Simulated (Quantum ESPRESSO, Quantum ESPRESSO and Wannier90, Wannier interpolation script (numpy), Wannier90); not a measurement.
**FeCo: cost and accuracy of the Hall conductivities**

Aim: repeat the whole chain for FeCo with tighter settings, and see what each step buys.

Calculated with Quantum ESPRESSO and Wannier90; PBE, plane waves, spinors with spin–orbit coupling; Wannier interpolation.

**1. The starting structure**

The structure is cubic, space group Pm-3m (No. 221). Conventional cell: a = 2.857 Å, b = 2.857 Å, c = 2.857 Å, α = 90.00°, β = 90.00°, γ = 90.00°. Nearest to Fe lie 8 Co at 2.47 Å. Co has 8 Fe at 2.47 Å nearest. Farther neighbours are not listed.

As a file:

```cif
data_structure
_symmetry_space_group_name_H-M 'Pm-3m'
_symmetry_Int_Tables_number 221
_cell_length_a 2.8570
_cell_length_b 2.8570
_cell_length_c 2.8570
_cell_angle_alpha 90.000
_cell_angle_beta 90.000
_cell_angle_gamma 90.000
_cell_volume 23.32
loop_
_atom_site_label
_atom_site_type_symbol
_atom_site_symmetry_multiplicity
_atom_site_Wyckoff_symbol
_atom_site_fract_x
_atom_site_fract_y
_atom_site_fract_z
_atom_site_occupancy
Fe1 Fe 1 b 0.50000 0.50000 0.50000 1
Co1 Co 1 a 0.00000 0.00000 0.00000 1
```

The cell is taken from the Crystallography Open Database. 

**2. Self-consistent run, Quantum ESPRESSO**

Without spin–orbit coupling the anomalous Hall conductivity of a collinear magnet vanishes, so the run uses two-component states. It also sets the energy scale for the windows of the Wannier step. With the coupling on, the direction of the moments lowers the symmetry and decides which components may be finite.

Starting order: parallel moments, majority spin along (0.00, 0.00, 1.00).

File scf.in:

```
&control
  calculation = 'scf', prefix = 'w', outdir = './tmp', pseudo_dir = './pseudo'
/
&system
  ibrav = 0, nat = 2, ntyp = 2
  ecutwfc = 72
  occupations = 'smearing', smearing = 'fd', degauss = 0.003675
  nbnd = 55
  noncolin = .true., lspinorb = .true.
  starting_magnetization(1) = 0.262, angle1(1) = 0.0000, angle2(1) = 0.0000
  starting_magnetization(2) = 0.176, angle1(2) = 0.0000, angle2(2) = 0.0000
/
&electrons
  conv_thr = 1e-09, mixing_beta = 0.4, mixing_mode = 'plain', electron_maxstep = 100
/
CELL_PARAMETERS angstrom
 2.85700000 0.00000000 0.00000000
 0.00000000 2.85700000 0.00000000
 0.00000000 0.00000000 2.85700000
ATOMIC_SPECIES
 Fe 1.0 Fe.upf
 Co 1.0 Co.upf
ATOMIC_POSITIONS crystal
 Fe 0.50000000 0.50000000 0.50000000
 Co 0.00000000 0.00000000 0.00000000
K_POINTS automatic
 6 6 6 0 0 0
```

Launch:

```
$ OMP_NUM_THREADS=1 mpirun -n 4 pw.x -nk 4 -in scf.in > scf.out
```

Log:

```text
[excerpt: banner, timings and solver notes left out]
Program PWSCF v.7.5 starts
     bravais-lattice index     =            0
     lattice parameter (alat)  =       5.3989  a.u.
     unit-cell volume          =     157.3719 (a.u.)^3
     number of atoms/cell      =            2
     number of atomic types    =            2
     number of electrons       =        33.00
     number of Kohn-Sham states=           55
[...]
Called by *egterg:
     Called by h_psi:
                                        0.00s GPU  (     429 calls)
     General routines
     Parallel routines
=------------------------------------------------------------------------------=
   JOB DONE.
=------------------------------------------------------------------------------=
=------------------------------------------------------------------------------=
   JOB DONE.
=------------------------------------------------------------------------------=
[key lines of the parts left out:]
total magnetization       =    -0.00     0.00     4.78 Bohr mag/cell
!    total energy              =    -556.65403073 Ry
the Fermi energy is    18.2482 ev
convergence has been achieved in  12 iterations
```

The job ended after 36 s (4 MPI ranks of Arm Neoverse V1, shared host; 2.4 min of CPU time).

Read from the output:

```
Fermi energy           : 18.25 eV
magnetization          : 0, 0, 4.78 μB
absolute magnetization : 5.02 μB
```

The run ends ferromagnetic, in the typed pattern.

**3. Non-self-consistent run**

This interface needs every point of a uniform mesh, without symmetry, and many empty states for the outer window.

File nscf.in:

```
&control
  calculation = 'nscf', prefix = 'w', outdir = './tmp', pseudo_dir = './pseudo', verbosity = 'low'
/
&system
  ibrav = 0, nat = 2, ntyp = 2
  ecutwfc = 72
  occupations = 'smearing', smearing = 'fd', degauss = 0.003675
  nbnd = 90
  noncolin = .true., lspinorb = .true.
  starting_magnetization(1) = 0.262, angle1(1) = 0.0000, angle2(1) = 0.0000
  starting_magnetization(2) = 0.176, angle1(2) = 0.0000, angle2(2) = 0.0000
  nosym = .true., noinv = .true.
/
&electrons
  conv_thr = 1e-09, mixing_beta = 0.4, mixing_mode = 'plain', electron_maxstep = 100, diago_full_acc = .true.
/
CELL_PARAMETERS angstrom
 2.85700000 0.00000000 0.00000000
 0.00000000 2.85700000 0.00000000
 0.00000000 0.00000000 2.85700000
ATOMIC_SPECIES
 Fe 1.0 Fe.upf
 Co 1.0 Co.upf
ATOMIC_POSITIONS crystal
 Fe 0.50000000 0.50000000 0.50000000
 Co 0.00000000 0.00000000 0.00000000
K_POINTS crystal
64
 0.0000000000 0.0000000000 0.0000000000 0.01562500
 0.0000000000 0.0000000000 0.2500000000 0.01562500
 0.0000000000 0.0000000000 0.5000000000 0.01562500
 ... (the rest of the uniform mesh)
```

Launch:

```
$ OMP_NUM_THREADS=1 mpirun -n 4 pw.x -nk 4 -in nscf.in > nscf.out
```

Log:

```text
[excerpt: banner, timings and solver notes left out]
[banner, memory and clock lines left out]
     bravais-lattice index     =            0
     lattice parameter (alat)  =       5.3989  a.u.
     unit-cell volume          =     157.3719 (a.u.)^3
     number of atoms/cell      =            2
     number of atomic types    =            2
     number of electrons       =        33.00
     number of Kohn-Sham states=           90
     kinetic-energy cutoff     =      72.0000  Ry
     charge density cutoff     =     288.0000  Ry
[...]
45.4941  45.6843  48.3085  49.1278  49.9289  49.9554  50.3142  50.3413
    51.7428  51.8451  52.3837  52.4813  55.0194  55.4182  58.5168  58.9323
    59.4362  59.4616  59.9069  59.9321  65.0077  65.0204  65.5789  65.5948
    69.1493  69.4377  69.5094  69.9308  70.0324  70.0962  70.4825  70.4919
    71.1687  71.1757
     the Fermi energy is    18.1326 ev
     (compare with:    18.2482 eV, computed in scf)
     XML data file, pseudopotentials, collected wavefunctions
                                        0.00s GPU  (     518 calls)
                                        0.00s GPU  (     518 calls)
```

The job ended after 61 s (4 MPI ranks; 4 min of CPU time).

**4. Overlaps, projections and spin matrices**

Overlaps between neighbouring points give spreads and the position operator; the spin matrices serve the spin current.

File pw2wan.in:

```
&inputpp
  outdir = './tmp', prefix = 'w', seedname = 'w'
  write_mmn = .true., write_amn = .true., write_spn = .true., spn_formatted = .true.
/
```

Launch:

```
$ OMP_NUM_THREADS=1 mpirun -n 4 pw2wannier90.x -in pw2wan.in > pw2wannier90.out
```

Log:

```text
[excerpt: banner, timings and solver notes left out]
[banner, memory and clock lines left out]
     Reading nscf_save data
     ./tmp/w.save/
     IMPORTANT: XC functional enforced from input :
     Exchange-correlation= PBE
                           (   1   4   3   4   0   0   0)
     Any further DFT definition will be discarded
     Please, verify this is what you really want
     Reading collected, re-writing distributed wavefunctions
      Spin CASE ( non-collinear )
  Wannier mode is: standalone
  -----------------
  *** Reading nnkp
  -----------------
[...]
0.500000    0.500000    0.500000  1  1  1    1.000000
[... cut ...]
  *** Compute  A projections
  Number of local k points =       64
  AMN calculated
  ---------------
  *** Compute  M
  ---------------
  Number of local k points =       64
  MMN calculated
  ------------------
  *** Compute  Spin
  ------------------
  Number of local k points =       64
  SPIN calculated
  *** Orbital terms are not computed
  *** SHC terms are not computed
  ----------------
  *** Write bands
  ----------------
  *** Plot info is not printed
  *** Parity info is not printed
  ------------
  *** Stop pp
  ------------
     Internal routines:
     Internal routines:
```

Elapsed: 18 s, on 4 MPI ranks; 70 s of CPU time.

**5. Subspace and localisation**

Wannier90 first disentangles the subspace, then fixes the gauge.

File w.win:

```
num_wann = 36
num_bands = 74
exclude_bands = 1-16
dis_win_max = 66.05
dis_froz_max = 20.25
dis_num_iter = 200
dis_conv_tol = 1e-7
dis_mix_ratio = 0.8
num_iter = 200
conv_tol = 1e-6
conv_window = 4
num_print_cycles = 50
guiding_centres = true
spinors = true
spn_formatted = true
write_u_matrices = true
begin projections
f=0.500000,0.500000,0.500000:s;p;d
f=0.000000,0.000000,0.000000:s;p;d
end projections
begin unit_cell_cart
ang
 2.85700000 0.00000000 0.00000000
 0.00000000 2.85700000 0.00000000
 0.00000000 0.00000000 2.85700000
end unit_cell_cart
begin atoms_frac
Fe 0.50000000 0.50000000 0.50000000
Co 0.00000000 0.00000000 0.00000000
end atoms_frac
mp_grid = 4 4 4
begin kpoints
 0.0000000000 0.0000000000 0.0000000000
 0.0000000000 0.0000000000 0.2500000000
 0.0000000000 0.0000000000 0.5000000000
 ... (the rest of the uniform mesh)
end kpoints
```

Launch:

```
$ OMP_NUM_THREADS=1 mpirun -n 4 wannier90.x w > wannier90.out
```

Log:

```text
[excerpt: banners, tables of k-points and intermediate centres left out]
                                    SYSTEM
                                    ------
                              Lattice Vectors (Ang)
                    a_1     2.857000   0.000000   0.000000
                    a_2     0.000000   2.857000   0.000000
                    a_3     0.000000   0.000000   2.857000
                   Unit Cell Volume:      23.32012  (Ang^3)
                        Reciprocal-Space Vectors (Ang^-1)
                    b_1     2.199225   0.000000   0.000000
[...]
 All done: wannier90 exiting
```

This step gave:

```
gauge-invariant spread : 19.60 Å²
diagonal spread        : 0.001162 Å²
off-diagonal spread    : 4.694 Å²
total spread           : 24.29 Å²
```

Interpolated by postw90 (geninterp) along a path through the zone, the model misses the run's bands near the Fermi energy by 11 meV r.m.s. (99 meV at most).

**6. Sums over the zone**

Now the model is summed over the zone. Several meshes show the convergence; the finer ones use the symmetry of the state to skip equivalent points.

A script takes Wannier90's subspace and gauge as they are, with no iterations of its own, and reads the exact spin matrices. Pairs of states closer than 0.02 eV are damped in the spin and orbital sums (the key broadening serves the optics alone). Meshes are rounded to multiples of the Wannier mesh, and the results are averaged over the point group, which imposes its zeros and equalities. The key l_leaves_out drops the listed p shells from the orbital operator. Vectors are given as (σ_yz, σ_zx, σ_xy). The axis is that of the majority spin, which the programs print as a positive magnetization (up less down electrons); the magnetic moment of electrons points against their spin, so papers that count along it give the other sign.

File berry.in:

```
seed = w
model = wannier90
reduce_mesh = true
fermi_energy = 18.24819
temperature = 100
threads = 4
electrons = 17
moments = 0.000 0.000 2.974  -0.000 0.000 1.895
meshes = 28 28 28  60 60 60  88 88 88
outer_window = 9.08 66.05
frozen_window = 9.08 20.25
l_leaves_out = 2 5  # p shells of the metals
broadening = 0.05
plane = -0.5 -0.5 -0.0  1 0 0  0 1 0
plane_points = 61
node_window = 0.2
node_mesh = 14
```

Launch:

```
$ python berry.py berry.in
```

Log:

```text
Wannier interpolation of Berry-phase quantities

 bands 74, functions 36, k-points 64 (4 4 4), neighbours 6
 states in the outer window: 61 to 73; frozen: 20 to 24
 subspace: Omega_I = 19.5993 A^2 [...]; least singular value of the projections 2.53e-01; [...]; share on the trial orbitals 0.9817
 total spread 24.2943 A^2
   n      centre (A)                     spread (A^2)
   1    1.4269    2.0196    1.4297     0.7885
   2    1.4304    2.0580    1.4277     0.8096
   3    1.4295    0.8375    1.4269     0.7886
   4    1.4291    1.4292    2.0580     0.8091
   5    2.0195    1.4296    1.4291     0.7885
   6    1.4271    0.7991    1.4292     0.8090
[...]
sums are averaged over 16 operations of the point group (8 with time reversal)
 Fermi level of the model for 17 electrons at 100 K: 18.3914 eV (+143 meV from the typed one)
 model ready after 9 s

 anomalous Hall conductivity at the Fermi level (S/cm)
   mesh            T = 0: yz          zx          xy    |  T: yz          zx          xy       seconds   points summed
   28   28   28          0.0         0.0      -165.2  |         0.0         0.0      -196.8      16.0     21952
   60   60   60          0.0         0.0       -32.6  |         0.0         0.0       -52.3      13.4     18432
   88   88   88          0.0         0.0      -190.6  |         0.0         0.0      -144.7      43.3     59904
 mesh 28 28 28: spin Hall z:xy x:yz y:zx     -52.6     423.0     792.0; orbital    1661.5    1637.5    1614.9; Nernst   0.000   0.000   0.582
 mesh 60 60 60: spin Hall z:xy x:yz y:zx     -68.8     515.0     635.4; orbital    1690.2    1654.1    1592.1; Nernst   0.000   0.000   0.628
 mesh 88 88 88: spin Hall z:xy x:yz y:zx     -50.7     605.7     709.0; orbital    1684.2    1644.5    1599.1; Nernst   0.000   0.000   0.200
 largest part removed by the averaging on the shifted mesh 28 28 28 (noise of model and mesh): ahc 5, shc 44, ohc 44

 at the Fermi level, T = 100 K: states below 16.999, density of states 1.222 /eV a cell
 anomalous Nernst conductivity yz zx xy (A/(m K)):     0.000     0.000     0.200
 plasma energies xx yy zz (eV):    6.633    6.633    6.537
 spin moment of the model (muB):    0.000    0.000    4.647
 orbital moment about the atoms (muB):   0.0000   0.0000   0.1474
 spin Hall conductivity ((hbar/e) S/cm); rows current, columns field
   x         0.0        0.0        0.0
             0.0        0.0      605.7
             0.0     -709.0        0.0
   y         0.0        0.0     -605.7
             0.0        0.0        0.0
           709.0        0.0        0.0
   z         0.0      -50.7        0.0
            50.7        0.0        0.0
             0.0        0.0        0.0
 orbital (atom-centred) Hall conductivity ((hbar/e) S/cm); rows current, columns field
   x         0.0        0.0        0.0
             0.0        0.0     1644.5
             0.0    -1599.1        0.0
   y         0.0        0.0    -1644.5
             0.0        0.0        0.0
          1599.1        0.0        0.0
   z         0.0     1684.2        0.0
         -1684.2        0.0        0.0
             0.0        0.0        0.0
[...]
curvature map on 61 x 61 points: largest |Omega| x y z (A^2)        3.1        3.1       11.2

 touching points of neighbouring bands within 0.2 eV: 9 found (6 s; the search isn't exhaustive)
    k (fractional)              lower band  E-EF (eV)  Chern number
   0.3552  -0.0215   0.0002       19       0.076 line or unresolved
   0.0121   0.3786  -0.0003       19      -0.015 line or unresolved
  -0.3487   0.0288   0.0001       19       0.101 line or unresolved
   0.4393   0.1039   0.0000       19      -0.088 line or unresolved
   0.1018   0.4392   0.0000       19      -0.093 line or unresolved
   0.0003  -0.0005   0.4396       20      -0.166 line or unresolved
   0.4384  -0.0782   0.0000       19      -0.132 line or unresolved
  -0.0520   0.4377   0.0000       19      -0.165 line or unresolved
  -0.0170   0.3649  -0.0002       19       0.038 line or unresolved

 done after 93 s
```

It took 94 s on 4 threads; peak memory 0.35 GiB.

Counting electrons on the dense mesh moves the Fermi energy by +143 meV from the typed one; the mesh and smearing of the self-consistent run and the miss of the model all enter. All sums of the script use the moved value.

The model follows the run's bands within 1.5 eV of the Fermi energy to 11 meV r.m.s. and 99 meV at worst, inside the 50 and 400 meV that were set as limits.

On the meshes from coarse to fine the Hall conductivity along the spin axis at 100 K reads -197, -52 and -145 S/cm. The last step changes it by about 64 %, so the sum is not converged.

On the meshes from coarse to fine the spin Hall component z:xy at 100 K reads -53, -69 and -51 (hbar/e) S/cm. The last step changes it by about 36 %, so the sum is not converged.

T = 100 K, mesh [88, 88, 88]. The anomalous Hall conductivity, xy by shift of the Fermi energy, zero at the neutral filling:

| shift of the Fermi energy (eV) | anomalous Hall conductivity, xy (S/cm) |
| --- | --- |
| -1.50 | 876 |
| -1.40 | -15.3 |
| -1.35 | -223 |
| -1.25 | -479 |
| -1.20 | -536 |
| -1.10 | -255 |
| -1.00 | -194 |
| -0.95 | -131 |
| -0.85 | -104 |
| -0.75 | -15.3 |
| -0.70 | 76.7 |
| -0.60 | -86.5 |
| -0.55 | -95.5 |
| -0.45 | -71.1 |
| -0.35 | -34.8 |
| -0.30 | 160 |
| -0.20 | -157 |
| -0.10 | -115 |
| -0.05 | -22.8 |
| 0.00 | -145 |
| 0.05 | -176 |
| 0.10 | -180 |
| 0.20 | 106 |
| 0.30 | 4.4 |
| 0.35 | 33.5 |
| 0.45 | -866 |
| 0.55 | -855 |
| 0.60 | -506 |
| 0.70 | -328 |
| 0.75 | -96.2 |
| 0.85 | 815 |
| 0.95 | 494 |
| 1.00 | 946 |
| 1.10 | 272 |
| 1.20 | 125 |
| 1.25 | 360 |
| 1.35 | 142 |
| 1.40 | 92.4 |
| 1.50 | -368 |

T = 100 K, mesh [88, 88, 88]. The spin Hall conductivity, z:xy by shift of the Fermi energy, zero at the neutral filling:

| shift of the Fermi energy (eV) | spin Hall conductivity, z:xy ((hbar/e) S/cm) |
| --- | --- |
| -1.50 | 295 |
| -1.40 | 217 |
| -1.35 | 216 |
| -1.25 | 152 |
| -1.20 | 116 |
| -1.10 | 149 |
| -1.00 | 134 |
| -0.95 | 79.6 |
| -0.85 | 17.5 |
| -0.75 | 11.5 |
| -0.70 | 14.3 |
| -0.60 | 8.9 |
| -0.55 | 16.8 |
| -0.45 | 10.5 |
| -0.35 | 11.7 |
| -0.30 | -5.7 |
| -0.20 | -57.8 |
| -0.10 | -54.9 |
| -0.05 | -50.9 |
| 0.00 | -50.7 |
| 0.05 | -50.7 |
| 0.10 | -25.7 |
| 0.20 | 161 |
| 0.30 | 87.4 |
| 0.35 | -117 |
| 0.45 | 80 |
| 0.55 | 122 |
| 0.60 | 86.4 |
| 0.70 | 213 |
| 0.75 | 284 |
| 0.85 | 353 |
| 0.95 | 445 |
| 1.00 | 333 |
| 1.10 | 141 |
| 1.20 | 62 |
| 1.25 | 117 |
| 1.35 | 126 |
| 1.40 | 169 |
| 1.50 | 338 |

**7. Self-consistent run, Quantum ESPRESSO**

The chain is run anew with the cutoff, the self-consistent mesh, the Wannier mesh and the top of the frozen window raised together, so their effects aren't told apart.

Starting order: parallel moments, majority spin along (0.00, 0.00, 1.00).

Changes to scf.in since step 2:

```diff
@@ -5,3 +5,3 @@
   ibrav = 0, nat = 2, ntyp = 2
-  ecutwfc = 72
+  ecutwfc = 82
   occupations = 'smearing', smearing = 'fd', degauss = 0.003675
@@ -26,2 +26,2 @@
 K_POINTS automatic
- 6 6 6 0 0 0
+ 7 7 7 0 0 0
```

Launch:

```
$ OMP_NUM_THREADS=1 mpirun -n 4 pw.x -nk 4 -in scf.in > scf.out
```

Log:

```text
[excerpt: banner, timings and solver notes left out]
[banner, memory and clock lines left out]
     bravais-lattice index     =            0
     lattice parameter (alat)  =       5.3989  a.u.
     unit-cell volume          =     157.3719 (a.u.)^3
     number of atoms/cell      =            2
     number of atomic types    =            2
     number of electrons       =        33.00
[...]
xc contribution           =     -91.64714357 Ry
     ewald contribution        =    -367.21606944 Ry
     total magnetization       =    -0.00     0.00     4.55 Bohr mag/cell
     absolute magnetization    =     4.89 Bohr mag/cell
     convergence has been achieved in  12 iterations
     XML data file, charge density, pseudopotentials, collected wavefunctions
                                        0.00s GPU  (     424 calls)
                                        0.00s GPU  (     424 calls)
[key lines of the parts left out:]
!    total energy              =    -556.69030473 Ry
the Fermi energy is    18.4146 ev
```

The job ended after 34 s (4 MPI ranks; 2.2 min of CPU time).

This step gave:

* Fermi energy: 18.41 eV
* magnetization: 0, 0, 4.55 μB
* absolute magnetization: 4.89 μB

The run ends ferromagnetic, in the typed pattern.

Against the run before, the free energy moves by -247 meV an atom.

[end of part 1 of 2]

[Logs and program files are shortened in this print: banners, set-up blocks, solver, clock and traceback lines can be left out without a mark of their own.]

[Logs are printed without paths, hosts, clocks, repeated set-up lines and the standing remarks that a program may print on its own settings, such as how far it seeks lower states.]

[Hosts, paths, dates, database ids (printed as entryN), source tags and the programs' standing remarks are cut or masked in the printed files.]

[Where a cell is said to come from a database of computed structures, the database is the Materials Project.]

[Lattice constants of own cells that a recipe calls measured were typed without a cited source.]
